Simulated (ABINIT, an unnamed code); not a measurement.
# How the form of the self-energy moves the gap of NaHO (R3m), part 2 of 2

How much does the gap of NaHO (R3m) depend on the approximation to the self-energy?

ABINIT 10.8.3.22 (patched build); LDA and many-body steps on it, plane waves. Known limits of the many-body steps: not at the basis limit; coarse k mesh.

So far. Step 6 (G0W0, Engel-Farid plasmon pole): Against G0W0 in ABINIT (4×4×4 mesh, 29 bands, screening to 114.3 eV, Godby-Needs plasmon pole), the gap moves by −0.017 eV. Step 7 (One-shot COHSEX): Against G0W0 in ABINIT (4×4×4 mesh, 29 bands, screening to 114.3 eV, Godby-Needs plasmon pole), the gap moves by +1.638 eV.

## Step 8: One-shot Hartree-Fock

This step: one-shot Hartree-Fock on LDA, plane waves, norm-conserving pseudopotentials.

The input, run.abi:

```
acell 3*1.0 Angstrom
rprim 
  1.905653384186 1.100229494321 2.540512334809
  -1.905653384186 1.100229494321 2.540512334809
  -0.000000000000 -2.200458988704 2.540512334782
ntypat 3
znucl 11 1 8
natom 3
typat 1 2 3
xred 
  0.014030000000 0.014030000000 0.014030000000
  0.613306000000 0.613306000000 0.613306000000
  0.485869000000 0.485869000000 0.485869000000
pp_dirpath "pseudos"
pseudos "Na.upf, H.upf, O.upf"
ecut 38
ngkpt 4 4 4
nshiftk 1
shiftk 0 0 0
kptopt 1
chksymbreak 0
istwfk *1
occopt 1
irdwfk 1
optdriver 4
nband 12
gwcalctyp 5
ecutsigx 38
symsigma 1
nkptgw 1
kptgw 
  0.0000000000 0.0000000000 0.0000000000
bdgw 
  7 11
ixc_sigma 40
fftgw 31
indata_prefix "in"
outdata_prefix "out"
tmpdata_prefix "tmp"
```

Started as:

```
$ abinit run.abi > log
```

Numbers of over 12 decimals in the logs are rounded to 6 here.

Log:

```text
.Version 10.8.3.22 of ABINIT. v10.8.2 released Aug 2026.

 Symmetries : space group R3 m (#160); Bravais hR (rhombohedral)
[... echo of the input left out ...]
== DATASET  1 ==================================================================
-   mpi_nproc: 1, omp_nthreads: -1 (-1 if OMP is not activated)

--- !DatasetInfo
iteration_state: {dtset: 1, }
dimensions: {natom: 3, nkpt: 13, mband: 12, nsppol: 1, nspinor: 1, nspden: 1, mpw: 2428, }
cutoff_energies: {ecut:  38.0, pawecutdg:  -1.0, }
[...]
9   2.373 -10.279  -5.721   0.000   1.000   0.000  -5.721   4.558   6.931
       10  12.151  -7.750  -2.331   0.000   1.000   0.000  -2.331   5.420  17.571
       11  12.151  -7.750  -2.331   0.000   1.000   0.000  -2.331   5.420  17.571

== END DATASET(S) ==============================================================
================================================================================

 -outvars: echo values of variables after computation  --------
           etotal      0.0000000000E+00
            nband          12
             nkpt          13
          spgroup         160
 [... the other variables as echoed above ...]

 Calculation completed.
```

Numbers from this step:

```yaml
quasiparticle_gap_on_the_points_computed: 13.57 eV
starting_gap_on_the_mesh: 3.075 eV
k_of_the_valence_top: 0, 0, 0
k_of_the_conduction_bottom: 0, 0, 0
least_direct_quasiparticle_gap_on_the_computed_points: 13.57 eV
```

Against G0W0 in ABINIT (4×4×4 mesh, 29 bands, screening to 114.3 eV, Godby-Needs plasmon pole), the gap moves by +7.591 eV.

## Step 9: Screening, 4×4×4 mesh, 29 bands, screening to 114.3 eV

This step: RPA screening on LDA, plane waves, norm-conserving pseudopotentials.

run.abi: that of step 8 with these lines changed.

```diff
@@ -24,14 +24,14 @@
 irdwfk 1
-optdriver 4
-nband 12
-gwcalctyp 5
-ecutsigx 38
-symsigma 1
-nkptgw 1
-kptgw 
-  0.0000000000 0.0000000000 0.0000000000
-bdgw 
-  7 11
-ixc_sigma 40
-fftgw 31
+optdriver 3
+nband 29
+ecuteps 4.2
+inclvkb 2
+awtr 1
+symchi 1
+gwcalctyp 2
+nfreqre 16
+freqremax 40 eV
+nfreqim 8
+spmeth 1
+nomegasf 120
 indata_prefix "in"
```

Started as:

```
$ abinit run.abi > log
```

Log:

```text
.Version 10.8.3.22 of ABINIT. v10.8.2 released Aug 2026.

 Symmetries : space group R3 m (#160); Bravais hR (rhombohedral)
[... echo of the input left out ...]
== DATASET  1 ==================================================================
-   mpi_nproc: 1, omp_nthreads: -1 (-1 if OMP is not activated)

--- !DatasetInfo
iteration_state: {dtset: 1, }
dimensions: {natom: 3, nkpt: 13, mband: 29, nsppol: 1, nspinor: 1, nspden: 1, mpw: 2428, }
cutoff_energies: {ecut:  38.0, pawecutdg:  -1.0, }
electrons: {nelect:   1.60000000E+01, charge:   0.00000000E+00, occopt:   1.00000000E+00, tsmear:   1.00000000E-02, }

 SCREENING: Calculation of the susceptibility and dielectric matrices

 Based on a program developped by R.W. Godby, V. Olevano, G. Onida, and L. Reining.
 Incorporated in ABINIT by V. Olevano, G.-M. Rignanese, and M. Torrent.
.Using double precision arithmetic ; gwpc =  8

[... cell and pseudopotentials left out ...]
--------------------------------------------------------------------------------

 ==== K-mesh for the wavefunctions ====
 Number of points in the irreducible wedge :    13
[... list of points left out ...]
 Together with  6 symmetry operations and time-reversal symmetry
 yields    64 points in the full Brillouin Zone.

 ==== Q-mesh for the screening function ====
 Number of points in the irreducible wedge :    13
[... list of points left out ...]
 Together with  6 symmetry operations and time-reversal symmetry
 yields    64 points in the full Brillouin Zone.

 setmesh: FFT mesh size selected  =    24x   24x   24
          total number of points  =        13824

 vcoul_init : cutoff-mode = AUXILIARY_FUNCTION
 q-points for optical limit:   1
     1)      0.000010    0.000020    0.000030

- screening: taking advantage of time-reversal symmetry
- Maximum band index for partially occupied states nbvw = 8
- Remaining bands to be divided among processors   nbcw = 21
- Number of bands treated by each node ~21

 Number of electrons calculated from density =   16.0000; Expected =   16.0000
 average of density, n =  0.074186
 r_s =    1.4764
 omega_plasma =   26.2735 [eV]

 calculating chi0 at frequencies [eV] :
  1    0.000000E+00    0.000000E+00
  2    2.666667E+00    0.000000E+00
  3    5.333333E+00    0.000000E+00
[...]
23    0.000000E+00    6.691395E+01
 24    0.000000E+00    9.421557E+01

--------------------------------------------------------------------------------
  q-point number  1        q = ( 0.000000, 0.000000, 0.000000) [r.l.u.]
--------------------------------------------------------------------------------
[... chi0 elements left out ...]
  [... further frequencies ...]

 No. of calculated frequencies >  15, stop printing
 For q-point:  0.000010 0.000020 0.000030
  dielectric constant =   2.3684
  dielectric constant without local fields =   2.5816

  Average fulfillment of the sum rule on Im[epsilon] for q-point    1 :     26.22  [%]
[... wings left out ...]
  q-point number  2        q = ( 0.250000, 0.000000, 0.000000) [r.l.u.]
--------------------------------------------------------------------------------
[... chi0 elements left out ...]
  [... further frequencies ...]

 No. of calculated frequencies >  15, stop printing
  Average fulfillment of the sum rule on Im[epsilon] for q-point    2 :     42.87  [%]

 [... 11 further q-points ...]
```

Numbers from this step:

- ε∞ with local fields, on this mesh, along the program's q direction: 2.368
- the same without local fields: 2.582
- plasma frequency: 26.27 eV
- plane waves in the screening matrix: 89

## Step 10: G0W0, contour deformation

This step: G0W0 on LDA, plane waves, norm-conserving pseudopotentials.

run.abi: that of step 9 with these lines changed.

```diff
@@ -24,14 +24,14 @@
 irdwfk 1
-optdriver 3
+optdriver 4
 nband 29
+gwcalctyp 2
+ecutsigx 38
+symsigma 1
+nkptgw 1
+kptgw 
+  0.0000000000 0.0000000000 0.0000000000
+bdgw 
+  7 11
 ecuteps 4.2
-inclvkb 2
-awtr 1
-symchi 1
-gwcalctyp 2
-nfreqre 16
-freqremax 40 eV
-nfreqim 8
-spmeth 1
-nomegasf 120
+irdscr 1
 indata_prefix "in"
```

Started as:

```
$ abinit run.abi > log
```

Log:

```text
.Version 10.8.3.22 of ABINIT. v10.8.2 released Aug 2026.

 Symmetries : space group R3 m (#160); Bravais hR (rhombohedral)
[... echo of the input left out ...]
== DATASET  1 ==================================================================
-   mpi_nproc: 1, omp_nthreads: -1 (-1 if OMP is not activated)

--- !DatasetInfo
iteration_state: {dtset: 1, }
dimensions: {natom: 3, nkpt: 13, mband: 29, nsppol: 1, nspinor: 1, nspden: 1, mpw: 2428, }
cutoff_energies: {ecut:  38.0, pawecutdg:  -1.0, }
[...]
8  -0.702 -18.927 -24.865   4.379   0.752  -0.331 -20.099  -1.172  -1.874
[...]
11  12.151  -7.750  -2.331  -3.198   0.824  -0.214  -5.921   1.830  13.981
       11   0.000   0.000   0.000  -0.045   0.000   0.000  -0.037  -0.037  -0.037

== END DATASET(S) ==============================================================
================================================================================

 -outvars: echo values of variables after computation  --------
           etotal      0.0000000000E+00
            nband          29
             nkpt          13
          spgroup         160
 [... the other variables as echoed above ...]

 Calculation completed.
```

Numbers from this step:

```yaml
g0w0_gap_on_the_points_computed: 5.923 eV
starting_gap_on_the_mesh: 3.075 eV
k_of_the_valence_top: 0, 0, 0
k_of_the_conduction_bottom: 0, 0, 0
least_direct_g0w0_gap_on_the_computed_points: 5.923 eV
```

Against G0W0 in ABINIT (4×4×4 mesh, 29 bands, screening to 114.3 eV, Godby-Needs plasmon pole), the gap moves by −0.057 eV.

## Step 11: Side by side

| run | mesh | bands | screening cutoff (eV) | DFT gap (eV) | gap on the mesh (eV) | direct (eV) | ε∞ used |
| --- | --- | --- | --- | --- | --- | --- | --- |
| G0W0, Godby-Needs plasmon pole | 4×4×4 | 29 | 114.3 | 3.075 | 5.980 | 5.980 | 2.36 |
| G0W0, Hybertsen-Louie plasmon pole | 4×4×4 | 29 | 114.3 | 3.075 | 6.697 | 6.697 | 2.36 |
| G0W0, Engel-Farid plasmon pole | 4×4×4 | 29 | 114.3 | 3.075 | 5.963 | 5.963 | 2.36 |
| one-shot COHSEX | 4×4×4 | 29 | 114.3 | 3.075 | 7.618 | 7.618 | 2.36 |
| one-shot Hartree-Fock | 4×4×4 | - | - | 3.075 | 13.571 | 13.571 | - |
| G0W0, contour deformation | 4×4×4 | 29 | 114.3 | 3.075 | 5.923 | 5.923 | 2.37 |

## Step 12: Summary of results

```json
{
  "G0W0, Godby-Needs plasmon pole": "5.980 eV",
  "G0W0, Hybertsen-Louie plasmon pole": "6.697 eV",
  "G0W0, Engel-Farid plasmon pole": "5.963 eV",
  "one-shot COHSEX": "7.618 eV",
  "one-shot Hartree-Fock": "13.571 eV",
  "G0W0, contour deformation": "5.923 eV",
  "known limits": "not at the basis limit; coarse k mesh"
}
```

In words: G0W0, Hybertsen-Louie plasmon pole: +0.717 eV against G0W0, Godby-Needs plasmon pole. G0W0, Engel-Farid plasmon pole: −0.017 eV against G0W0, Godby-Needs plasmon pole. One-shot COHSEX: +1.638 eV against G0W0, Godby-Needs plasmon pole. One-shot Hartree-Fock: +7.591 eV against G0W0, Godby-Needs plasmon pole. G0W0, contour deformation: −0.057 eV against G0W0, Godby-Needs plasmon pole. Bare exchange alone opens the gap to 13.57 eV; against G0W0, correlation takes back 7.59 eV. Static COHSEX lies above G0W0: it lacks the factor Z and overstates the Coulomb hole of the filled states. Bands and cutoff are finite, so the gap is not at the basis limit. The miss can reach some tenths of an eV and take either sign; the mesh is an error of its own. In the G0W0 runs levels were corrected at 1 k point alone, so a gap called «on the mesh» is the least over those, and an edge elsewhere would be missed. The 4×4×4 mesh is coarse for this cell, which bears on the long-range parts of exchange and screening.

[Paths, hosts, dates, memory and timing lines, banners, echoed tables and standing remarks are left out of the program output.]

[Logs are printed without paths, hosts, clocks, repeated set-up lines and the standing remarks that a program may print on its own settings, such as how far it seeks lower states.]

[Runs of the session that timed out or met a known fault of the program may be left out.]

[Hosts, paths, dates, database ids (printed as entryN), source tags and the programs' standing remarks are cut or masked in the printed files.]

[G0W0 gaps are taken among the corrected bands and points alone; a level outside them can change the order at an edge.]

[Where the unnamed code stands beside ABINIT at settings called matched, ABINIT's density can come from a denser mesh and the files from another edition; pairs whose starting gaps differed by over 0.03 eV were left out, so agreement reads better than it is.]
